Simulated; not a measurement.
PbS (Fm-3m): how ε∞ follows the gap

The empty bands of PbS (Fm-3m) are shifted up rigidly by Δ, and ε∞ is computed for each shift.

The structure is cubic, space group Fm-3m (No. 225). Conventional cell: a = 5.931 Å, b = 5.931 Å, c = 5.931 Å, α = 90.00°, β = 90.00°, γ = 90.00°. Around Pb on site a lie 6 S at 2.97 Å. S on site b has 6 Pb at 2.97 Å as nearest neighbours.

Method: PBE, independent particles, k-mesh 8×8×8 with interpolation inside its cells, Gaussian parameter 0.1 eV.

Launch of the response step: `dft run input.yaml --threads 4 --pin off --max-ram 8192MiB --backend cpu --events-out ev --progress --plain --runs-dir out`. The series took 20 s in all, on 4 threads of AMD EPYC 9R14 (Zen 4) (shared host).

```
Δ (eV)      ε∞
  0.00  17.868
  0.40  15.498
  0.80       ?
  1.20  12.592
  1.60  11.586
  2.00  10.759
```

With one effective transition at E₀ and fixed dipole strength, ε∞ − 1 = A/(E₀ + Δ), so 1/(ε∞ − 1) is linear in Δ.

Working, on the rows shown:

| x = Δ (eV) | y = 1/(ε∞ − 1) |
| --- | --- |
| 0 | 0.0592839 |
| 0.4 | 0.068975 |
| 1.2 | 0.0862664 |
| 1.6 | 0.0944644 |
| 2 | 0.10247 |

Means: x̄ = 1.04, ȳ = 0.082292. Σ(x − x̄)(y − ȳ) = 0.05927, Σ(x − x̄)² = 2.752. Slope = 0.05927 / 2.752 = 0.02154; intercept = ȳ − slope · x̄ = 0.059892. Turned back into ε∞, the line misses the rows shown by at most 0.17.

Q: Fill in the last column of the withheld row.

A: At x = 0.8 the line gives y = 0.077123, that is 13.966. The run gave 13.850, so the interpolation is off by 0.12, 1.6 % of the range in the table.

Refitted with all rows, the slope is 0.02149 and the intercept 0.060058. These give E₀ = intercept/slope = 2.8 eV, far above the least direct gap of 0.36 eV: most of the screening comes from transitions well over the edge. Over the first step ε∞ falls by 33 % per eV. The cell comes from an older database entry, whose edges can be off by a per cent or so. Excitons are left out and so are local fields. Spin-orbit coupling is left out.

[Logs are printed without paths, hosts, clocks, repeated set-up lines and the standing remarks that a program may print on its own settings, such as how far it seeks lower states.]
